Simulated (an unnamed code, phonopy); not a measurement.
```xyz
2
Lattice="0.000 2.297 2.297 2.297 0.000 2.297 2.297 2.297 0.000" Properties=species:S:1:pos:R:3 pbc="T T T" subject="How NaF (Villiaumite, Fm-3m) expands on warming" method="DFT r2SCAN, scalar-relativistic, plane waves, PAW" program="unnamed code and phonopy 4.10.0" settings_of_one_run="cutoff 580 eV, 8×8×8 k-mesh, fixed occupations, search for lower states off, highest temperature 800 K, menu sort level, 4×4×4 q-mesh, PAW set soft 2" cost="4 runs, 51 min in all on 4 threads of Arm Neoverse V1, shared host (the runs of this entry)" notes="The program’s warnings: thermal expansion settings." settings_of_these_figures="r2SCAN, 580 eV, k 8×8×8, q 4×4×4" volume_expansion_coefficient_at_298_k="103.3 1e-6/K" c_p_at_298_k="23.71 J/mol-atom/K" entropy_at_298_k="25.85 J/mol-atom/K" isothermal_bulk_modulus_at_298_k="46.05 GPa" grueneisen_parameter_at_298_k="1.590" volume_at_298_k="12.55 Å³/atom" principal_linear_expansion_coefficients_at_298_k="34.43, 34.43, 34.43 1e-6/K"
Na    0.000    0.000    0.000
F     2.297    2.297    2.297
```

[Logs are printed without paths, hosts, clocks, repeated set-up lines and the standing remarks that a program may print on its own settings, such as how far it seeks lower states.]

[Hosts, paths, dates, database ids (printed as entryN), source tags and the programs' standing remarks are cut or masked in the printed files.]

[A step with changed settings may run another functional than the one named; its input shows which.]
